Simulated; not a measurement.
**Si_C in C (Fd-3m), charge +1**

Aim: the structure, spin and electronic states of Si_C in C (Fd-3m) with charge +1. The model is a cell of 128 host atoms with 1 C taken out and 1 Si put in.

Method: plane-wave PAW DFT, PBEsol; relaxation and single points of a defect supercell at fixed charge in a uniform background.

**1. The starting structure**

The cell holds 128 atoms: 127 C and 1 Si. Cell: a = 10.052 Å, b = 10.052 Å, c = 10.052 Å, α = 60.0°, β = 60.0°, γ = 60.0°. It derives from C (space group Fd-3m). Nearest the centre at fractional (0.500, 0.500, 0.500): Si85 at 0.00 Å, C86 at 1.54 Å, C54 at 1.54 Å, C78 at 1.54 Å, C84 at 1.54 Å, C53 at 2.51 Å, C55 at 2.51 Å, C83 at 2.51 Å. The cell carries charge +1.

Screening for the image-charge correction: ε∞ = 5.87, ε0 = 5.87, from a response run on this crystal (DFPT, PBEsol) at that run's own cell.

The cell's shortest repeat is 10.1 Å.

Spin is on, and the cell's moment is fixed at 1 μB.

**2. Relaxing the atoms, PBEsol**

Each atom starts 0.05 Å or so off its site in a random direction: a symmetric start keeps its symmetry, and would miss off-centre moves and Jahn–Teller distortions. Forces are taken at one point at (¼, ¼, ¼). The cell holds 1 electron fewer than the neutral one, with a uniform background that keeps it neutral on the whole. The electron count is odd, so at least one spin is unpaired; this run locks the moment at 1 μB.

Contents of qp1_M1.relax/input.yaml:

```yaml
crystal:
  lattice:
    - [0.0, 1.77688093, 1.77688093]
    - [1.77688093, 0.0, 1.77688093]
    - [1.77688093, 1.77688093, 0.0]
  atoms:
    - { symbol: C, position: [0.0, 0.0, 0.0] }
    - { symbol: C, position: [0.25, 0.25, 0.25] }
  supercell: [4, 4, 4]
  defects: [{ substitution: { at: 84, symbol: Si } }]
total_charge: 1
basis:
  ecutwfc: 420
  xc_grid: 2
hamiltonian:
  xc: pbesol
  pseudopotentials: { kind: paw, paw: { folder: soft_1 }, xc_functional: pbe }
kpoints:
  mp_grid: { grid: [1, 1, 1], shift: [0.25, 0.25, 0.25] }
magnetization:
  spin_polarized: true
  initial_magnetization: 1
  spin_locking: { lock_magnetization: hard }
scf:
  occupations: { method: fixed }
  max_iter: 60
output:
  forces: true
  charged_corrections: { epsilon: 5.87, static_epsilon: 5.87 }
relax:
  f_tol: 0.02
  max_steps: 80
  random_displacement: { amplitude: 0.05, seed: 6244 }
checkpoint:
  write: "../qp1_M1.relax.run"
  compress: false
  write_wavefunctions: true
  write_every: 100000
```

The run is started by

```console
$ dft run input.yaml --threads 4 --pin off --max-ram 7536MiB --backend cpu --events-out ev --progress --plain --runs-dir out
```

Numbers of over 12 decimals in the logs are rounded to 6 here.

The log of the run:

```text
[... repeated set-up lines and file paths are left out, and long positions are rounded to six places ...]
Engine: dft, aarch64-unknown-linux-gnu
Pseudopotentials: kind: paw
Pseudopotential: C, paw, valence charge 4, recommended cutoff 420 eV (normal), soft_1/C.paw
Pseudopotential: Si, paw, valence charge 4, recommended cutoff 420 eV (normal), soft_1/Si.paw
Functional definition: PBEsol
  exchange = pbesol_x
  correlation = pbesol_c
Crystal: 128 atoms, lattice volume = 718.100 Å³
Basis set: ecut = 420 eV, 14163 PW (Γ), exchange–correlation on 144×144×144 points (8 copies of the dense FFT grid, shifted against one another)
Bands: 384, of which v1, the nominal top of the filled ones, is band 256 counted from 1 (255 counted from 0)
Symmetry: 1 space group operations
k-points: 1
Non-local potential: C, projectors of the file, l = 0: 2, l = 1: 2, l = 2: 1
Non-local potential: Si, projectors of the file, l = 0: 2, l = 1: 2, l = 2: 1
PAW form: soft (Blöchl's): semilocal exchange-correlation on the pseudo side does not see the compensation charge
PAW frozen core: C, regenerated for the run's functional, and the local potential with it (the file was generated under x = pbe(κ = 0.804, μ = 0.219515), c = pbe(β = 0.066725))
PAW frozen core: Si, regenerated for the run's functional, and the local potential with it (the file was generated under x = pbe(κ = 0.804, μ = 0.219515), c = pbe(β = 0.066725))
PAW one-centre angular grid: C, 110 points (default); XC on 64 Gauss nodes
PAW one-centre angular grid: Si, 110 points (default); XC on 64 Gauss nodes
Initial density: superposition of atomic densities (chi_scale 0.1, normalization cell, long waves kept (reshape's long-wave potential 0.16 eV rms))
Starting moments: Σ|m| = 1 μB on 128 of 128 sites
Initial wavefunctions: pseudopotential atomic-orbital guess
Functional: x = pbesol(κ = 0.804, μ = 0.123457), c = pbesol(β = 0.046)
SCF iter   1: F=—  HF=-31985.493792 eV  |F-HF|=—  |Δ(HF+E_count)|=         —  Δρ=7.27e-2 (↑7.27e-2 ↓7.20e-2)  dr2=1.11e2  dr2_m=8.26e-3  M=1.000 μB ∫|m|=1.001 μB  β_m=0.30  ethr=3.10e-3  ⟨swp⟩=5.0  Hψ=2612  notcnv=0  defer=246
preconditioner: auto → Resta (q_TF=auto, 2.578 Å⁻¹)  ε∞=4.3  [insulator: Δε(μ)=0.188 eV  Ē_g=17.201 eV  n_scr=180 (ndim 8)  ℏωp=31.3 eV  f_vac=0.000  ε∞_Penn≈4.3]
spin=Collinear: Resta preconditioning applied to the charge; magnetization (m = ρ↑ − ρ↓) channel mixes plain (no charge-response kernel on spin).
SCF iter   2: F=—  HF=-31964.919537 eV  |F-HF|=—  |Δ(HF+E_count)|=    2.06e1  Δρ=5.22e-2 (↑5.22e-2 ↓5.17e-2)  dr2=5.73e1  dr2_m=3.99e-3  M=1.000 μB ∫|m|=1.007 μB  β_m=0.65  ethr=3.10e-3  ⟨swp⟩=3.5  Hψ=1310  notcnv=0  defer=249
SCF iter   3: F=—  HF=-31942.770521 eV  |F-HF|=—  |Δ(HF+E_count)|=    2.21e1  Δρ=4.36e-3 (↑4.30e-3 ↓4.36e-3)  dr2=3.30e-1  dr2_m=6.89e-4  M=1.000 μB ∫|m|=1.043 μB  β_m=0.72  ethr=3.10e-3  ⟨swp⟩=4.0  Hψ=1064  notcnv=0  defer=251
SCF iter   4: F=—  HF=-31942.872874 eV  |F-HF|=—  |Δ(HF+E_count)|=   1.02e-1  Δρ=1.56e-3 (↑1.56e-3 ↓1.56e-3)  dr2=2.89e-2  dr2_m=8.98e-6  M=1.000 μB ∫|m|=1.048 μB  β_m=0.83  ethr=6.46e-5  ⟨swp⟩=4.0  Hψ=1316  notcnv=0  defer=252
SCF iter   5: F=—  HF=-31942.896792 eV  |F-HF|=—  |Δ(HF+E_count)|=   2.39e-2  Δρ=2.56e-4 (↑2.53e-4 ↓2.56e-4)  dr2=1.53e-3  dr2_m=6.31e-7  M=1.000 μB ∫|m|=1.049 μB  β_m=0.82  ethr=5.65e-6  ⟨swp⟩=2.5  Hψ=1043  notcnv=0  defer=253
SCF iter   6: F=—  HF=-31942.896391 eV  |F-HF|=—  |Δ(HF+E_count)|=   4.01e-4  Δρ=5.35e-5 (↑5.35e-5 ↓5.31e-5)  dr2=5.20e-5  dr2_m=5.86e-8  M=1.000 μB ∫|m|=1.049 μB  β_m=0.84  ethr=3.00e-7  ⟨swp⟩=2.0  Hψ=1094  notcnv=0  defer=253
SCF iter   7: F=-31942.896418 eV  HF=-31942.896419 eV  |F-HF|=3.91e-7  |Δ(HF+E_count)|=   2.80e-5  Δρ=1.51e-5 (↑1.51e-5 ↓1.51e-5)  dr2=3.64e-6  dr2_m=3.06e-9  M=1.000 μB ∫|m|=1.049 μB  ethr=1.96e-9  ⟨swp⟩=4.0  Hψ=1884  notcnv=0
SCF 1 converged in 7 iterations: F = -31942.896418 eV  dr2 = 3.64e-6
  greatest PAW one-centre occupation: 0.802 electrons in one spin orbital (limit 2), on the Si atom at site 84 (counted from 0), in its partial waves of l = 0
relax step   1: F+E_penalty+E_count = -31942.89641830 eV  Δ(F+E_penalty+E_count) = +0.000e0 eV  max|allowed force component| = 8.773e0 eV/Å  Δτ_max = 0.0000 Å  (7 SCF iters, dr2 threshold 1.00e-5 eV, accepted)
[... the SCF cycles and remarks between the steps are left out from here to the last step ...]
relax step   2: F+E_penalty+E_count = -31951.25843799 eV  Δ(F+E_penalty+E_count) = -8.362e0 eV  max|allowed force component| = 3.802e0 eV/Å  Δτ_max = 0.1177 Å  (5 SCF iters, dr2 threshold 1.00e-4 eV, accepted)
relax step   3: F+E_penalty+E_count = -31952.00336822 eV  Δ(F+E_penalty+E_count) = -7.449e-1 eV  max|allowed force component| = 3.319e0 eV/Å  Δτ_max = 0.2000 Å  (7 SCF iters, dr2 threshold 1.00e-4 eV, accepted)
relax step   4: F+E_penalty+E_count = -31953.24659298 eV  Δ(F+E_penalty+E_count) = -1.243e0 eV  max|allowed force component| = 5.374e-1 eV/Å  Δτ_max = 0.1238 Å  (5 SCF iters, dr2 threshold 1.00e-4 eV, accepted)
relax step   5: F+E_penalty+E_count = -31953.25273599 eV  Δ(F+E_penalty+E_count) = -6.143e-3 eV  max|allowed force component| = 2.341e-1 eV/Å  Δτ_max = 0.0268 Å  (5 SCF iters, dr2 threshold 1.81e-5 eV, accepted)
relax step   6: F+E_penalty+E_count = -31953.26627928 eV  Δ(F+E_penalty+E_count) = -1.354e-2 eV  max|allowed force component| = 3.028e-2 eV/Å  Δτ_max = 0.0088 Å  (5 SCF iters, dr2 threshold 3.43e-6 eV, accepted)
relax step   7: F+E_penalty+E_count = -31953.26659331 eV  Δ(F+E_penalty+E_count) = -3.140e-4 eV  max|allowed force component| = 2.197e-2 eV/Å  Δτ_max = 0.0008 Å  (5 SCF iters, accepted)
relax step   8: F+E_penalty+E_count = -31953.26710408 eV  Δ(F+E_penalty+E_count) = -5.108e-4 eV  max|allowed force component| = 4.489e-2 eV/Å  Δτ_max = 0.0019 Å  (6 SCF iters, accepted)
relax step   9: F+E_penalty+E_count = -31953.26738375 eV  Δ(F+E_penalty+E_count) = -2.797e-4 eV  max|allowed force component| = 6.663e-2 eV/Å  Δτ_max = 0.0023 Å  (5 SCF iters, dr2 threshold 1.06e-6 eV, accepted)
relax step  10: F+E_penalty+E_count = -31953.26781515 eV  Δ(F+E_penalty+E_count) = -4.314e-4 eV  max|allowed force component| = 4.465e-2 eV/Å  Δτ_max = 0.0014 Å  (4 SCF iters, dr2 threshold 4.44e-6 eV, accepted)
relax step  11: F+E_penalty+E_count = -31953.26802873 eV  Δ(F+E_penalty+E_count) = -2.136e-4 eV  max|allowed force component| = 1.981e-2 eV/Å  Δτ_max = 0.0015 Å  (5 SCF iters, dr2 threshold 8.95e-7 eV, accepted)
relax step  12: F+E_penalty+E_count = -31953.26802873 eV  Δ(F+E_penalty+E_count) = -1.601e-10 eV  max|allowed force component| = 1.982e-2 eV/Å  Δτ_max = 0.0000 Å  (2 SCF iters, accepted)
SCF iter   1: F=—  HF=-31953.268869 eV  |F-HF|=—  |Δ(HF+E_count)|=         —  Δρ=2.67e-4 (↑9.70e-5 ↓2.67e-4)  dr2=5.87e-4  dr2_m=7.52e-5  M=1.000 μB ∫|m|=1.046 μB  β_m=0.30  ethr=8.29e-7  ⟨swp⟩=5.0  Hψ=1335  notcnv=0  defer=253
SCF iter   2: F=—  HF=-31953.268797 eV  |F-HF|=—  |Δ(HF+E_count)|=   7.21e-5  Δρ=1.85e-4 (↑6.64e-5 ↓1.85e-4)  dr2=2.50e-4  dr2_m=3.72e-5  M=1.000 μB ∫|m|=1.046 μB  β_m=0.60  ethr=1.15e-7  ⟨swp⟩=1.0  Hψ=784  notcnv=0  defer=249
SCF iter   3: F=—  HF=-31953.268692 eV  |F-HF|=—  |Δ(HF+E_count)|=   1.05e-4  Δρ=2.04e-5 (↑8.04e-6 ↓2.04e-5)  dr2=2.50e-6  dr2_m=6.18e-7  M=1.000 μB ∫|m|=1.046 μB  β_m=0.64  ethr=4.88e-8  ⟨swp⟩=2.0  Hψ=948  notcnv=0  defer=248
SCF iter   4: F=—  HF=-31953.268028 eV  |F-HF|=—  |Δ(HF+E_count)|=   6.64e-4  Δρ=3.48e-6 (↑2.95e-6 ↓3.48e-6)  dr2=1.30e-7  dr2_m=2.60e-8  M=1.000 μB ∫|m|=1.046 μB  β_m=0.76  ethr=4.90e-10  ⟨swp⟩=2.5  Hψ=1027  notcnv=0  defer=248
iter 5 did not close the SCF: its close was put off for a magnetic moment that had not settled (scf_convergence_deferred on its scf_iter line)
SCF iter   5: F=-31953.268028 eV  HF=-31953.268028 eV  |F-HF|=1.14e-9  |Δ(HF+E_count)|=   1.94e-8  Δρ=7.11e-7 (↑7.11e-7 ↓7.09e-7)  dr2=7.58e-9  dr2_m=8.24e-10  M=1.000 μB ∫|m|=1.046 μB  β_m=0.81  ethr=1.96e-11  ⟨swp⟩=4.0  Hψ=1710  notcnv=0
SCF iter   6: F=-31953.268028 eV  HF=-31953.268028 eV  |F-HF|=5.82e-11  |Δ(HF+E_count)|=  6.29e-10  Δρ=1.23e-7 (↑1.15e-7 ↓1.23e-7)  dr2=3.04e-10  dr2_m=2.28e-11  M=1.000 μB ∫|m|=1.046 μB  ethr=1.48e-12  ⟨swp⟩=1.5  Hψ=1781  notcnv=0
SCF 13 converged in 6 iterations: F = -31953.268028 eV  dr2 = 3.04e-10
relax step  13: F+E_penalty+E_count = -31953.26802758 eV  Δ(F+E_penalty+E_count) = +1.154e-6 eV  max|allowed force component| = 1.101e-2 eV/Å  Δτ_max = 0.0012 Å  (6 SCF iters, accepted)
NSCF: frozen V_eff on 1 k-points
the band table was solved once a step of the walk had ended and its energy, with any forces and stress, was formed, with the checks that follow a solve (3730 applications of the Hamiltonian). They found nothing against the state; [...]
SCF converged after 6 iterations
Stability checked in part: among states of this total moment the steps that led to this state did not find it unstable. No probe was made; neither looks for a lower state of another moment (fixed_total_moment; see scf.lower_state_search)
Magnetization: 1.0000 μB (256.0000 up, 255.0000 down)
Absolute magnetization: 1.0464 μB (∫|ρ↑−ρ↓|, with the PAW one-centre terms)
Spin contamination: 0.0001 ħ² per cell (⟨S²⟩ above its minimum at these occupations)
Per-site moments (μB) at R_I (Å): [(0.00349808, 0.633735), (0.00475226, 0.633674), (0.00377615, 0.633259), [... 125 left out ...]
Free energy (F): -31953.268028 eV
Harris-Foulkes:  -31953.268028 eV  (|F-HF|=5.82e-11)
Internal energy: -31953.268028 eV  (E = F + TS)
E sigma→0 (E₀):  -31953.268028 eV
Fermi energy:    13.571729 (↑ 13.571729, ↓ 13.487201) eV
--- Per-component energies (eV) ---
  E_band       = 2333.123762
  E_kinetic    = 11499.166278
  E_local      = -6973.818071  (includes V_loc(G=0)·N_el)
  E_nonlocal   = 2944.261635
  E_hartree    = 1688.473295
  E_xc         = -6084.043344
  E_vxc        = -7515.912596  (∫ρ·V_xc dr)
  E_paw        = -12703.406583  (= ΣΔE_a)
  E_vpaw       = -997.522708  (= ΣTr[D̂ρ^β])
  E_aug_tail   = 0.002635  (compensation charges beyond the density's cutoff)
  E_ewald      = -22326.615194
  E_core_change = 2.711322  (= ΣΔE_core)
  E_smearing   = -0.000000  (= −TS)
  E_closure    = 0.000000  (closes the sum)
  E_deformation_potential = 21.987935  (in the stress; not in F)
  Σ components = -31953.268028   (vs F -31953.268028, Δ=0.00e0)
--- Forces (eV/Å), atoms counted from 1 ---
  atom   1  C      0.00447939    -0.00896288    -0.00480864
  atom   2  C      0.00507766    -0.00297539     0.00115205
  [... 50 atoms left out ...]
  atom  53  C     -0.00181922     0.00152434     0.00438460
  atom  54  C     -0.00721827     0.00825370     0.00524786
  atom  55  C     -0.00113802     0.00148580     0.00140560
  [... 5 atoms left out ...]
  atom  61  C     -0.00263932     0.00010127     0.00485025
  [... 16 atoms left out ...]
  atom  78  C     -0.00782592     0.00860512    -0.00273996
  atom  79  C      0.00118862    -0.00314956    -0.00158956
  [... 4 atoms left out ...]
  atom  84  C     -0.00017905     0.00613081    -0.00182171
  atom  85  Si     0.00821090    -0.01101377    -0.00728053
  atom  86  C     -0.00288231     0.00397610     0.00093728
  atom  87  C      0.00191365    -0.00366763     0.00005252
  [... 41 atoms left out ...]
  max |Σ_I F_I| component: 9.19e-7 eV/Å
--- Charged-cell corrections in eV (Makov–Payne, q = +1.000 e, ε = 5.870) ---
  F (periodic)     = -31953.268028  (uncorrected; the corrections below are reported, never added to it)
  E_corr1          = +0.395605  (monopole, q²α_M/2εL)
  F Makov-Payne    = -31952.872423  (F + E_corr1; no measured alignment; for a localised charge, not one spread in a band: unchecked)
  no potential alignment in this run, which stands beside a crystal: run the host's input off dft write-host-input, and read the two finished runs by dft place-levels (neither reads a slab, a wire or a sheet, whose cell leaves a vacuum)
--- Band table (eV) ---
  k-point 0 ↑: bands = ["-7.9618", "-7.0952", "-6.5507", "-6.5447", [... 376 left out ...] "24.5318", "24.5468", "24.5883", "24.5950"]
  k-point 0 ↓: bands = ["-7.9498", "-7.0830", "-6.5371", "-6.5324", [... 376 left out ...] "24.5451", "24.5599", "24.6054", "24.6127"]
--- Relaxed structure (13 steps of the walk, 13 accepted, 0 SCFs on fresh bases) ---
  F+E_penalty+E_count = -31953.26802758 eV   max|allowed force component| = 1.101e-2 eV/Å
  atoms:
    - { symbol: C, position: [0.000126, -0.000414, -7.009009301517819e-5] }
    - { symbol: C, position: [0.062076, 0.062269, 0.062578] }
    [... 50 atoms left out ...]
    - { symbol: C, position: [0.245526, 0.500254, 0.500577] }
    - { symbol: C, position: [0.289003, 0.569959, 0.570201] }
    - { symbol: C, position: [0.245782, 0.500138, 0.753218] }
    [... 5 atoms left out ...]
    - { symbol: C, position: [0.245736, 0.752900, 0.500480] }
    [... 16 atoms left out ...]
    - { symbol: C, position: [0.569147, 0.289721, 0.570345] }
    - { symbol: C, position: [0.501062, 0.244274, 0.753511] }
    [... 4 atoms left out ...]
    - { symbol: C, position: [0.569156, 0.570100, 0.289942] }
    - { symbol: Si, position: [0.500308, 0.499574, 0.499876] }
    - { symbol: C, position: [0.569391, 0.570005, 0.570267] }
    - { symbol: C, position: [0.501006, 0.500407, 0.753478] }
    [... 41 atoms left out ...]
```

It took 6 min on 4 threads of Arm Neoverse V1, shared host; peak memory 3.3 GiB; 23 min of CPU time.

Step by step:

```csv
step,energy less that of the first step (eV),largest force component (eV/Å)
1,0.0000,8.7730
2,-8.3620,3.8024
3,-9.1070,3.3190
4,-10.3502,0.5374
5,-10.3563,0.2341
6,-10.3699,0.0303
7,-10.3702,0.0220
8,-10.3707,0.0449
9,-10.3710,0.0666
10,-10.3714,0.0447
11,-10.3716,0.0198
12,-10.3716,0.0198
13,-10.3716,0.0110
```

The atoms that moved most (Å, from the sites as typed, ahead of the random displacement, the mean shift of all atoms taken out):

```csv
atom,dx,dy,dz,length
C54,0.110,-0.111,-0.111,0.192
C84,-0.104,-0.112,0.104,0.185
C86,0.110,0.105,0.105,0.185
C78,-0.104,0.104,-0.112,0.185
C79,-0.014,0.033,-0.030,0.047
C91,-0.014,-0.030,0.033,0.047
C87,0.030,0.033,0.013,0.046
C93,0.030,0.013,0.033,0.046
```

The largest force component ends at 0.0110 eV/Å, within the tolerance of 0.02 eV/Å. The energy fell by 10.37 eV, counted from the randomly displaced start.

Neighbours of Si85 at the end:

```csv
atom,distance (Å)
C78,1.722
C86,1.723
C84,1.723
C54,1.734
C55,2.552
C61,2.553
C115,2.553
C109,2.553
C53,2.554
C117,2.554
C83,2.557
C93,2.557
C87,2.557
C77,2.557
C91,2.558
C79,2.558
```

(Part 1 of 2 ends here.)

[Logs are printed without paths, hosts, clocks, repeated set-up lines and the standing remarks that a program may print on its own settings, such as how far it seeks lower states.]

[Hosts, paths, dates, database ids (printed as entryN), source tags and the programs' standing remarks are cut or masked in the printed files.]

[A defect's name tells the site on which it was built; relaxed atoms can leave that site.]

[For some hosts the program warned that the k-mesh of the response run may be too coarse for force constants and the static dielectric constant; such warnings are not shown here.]
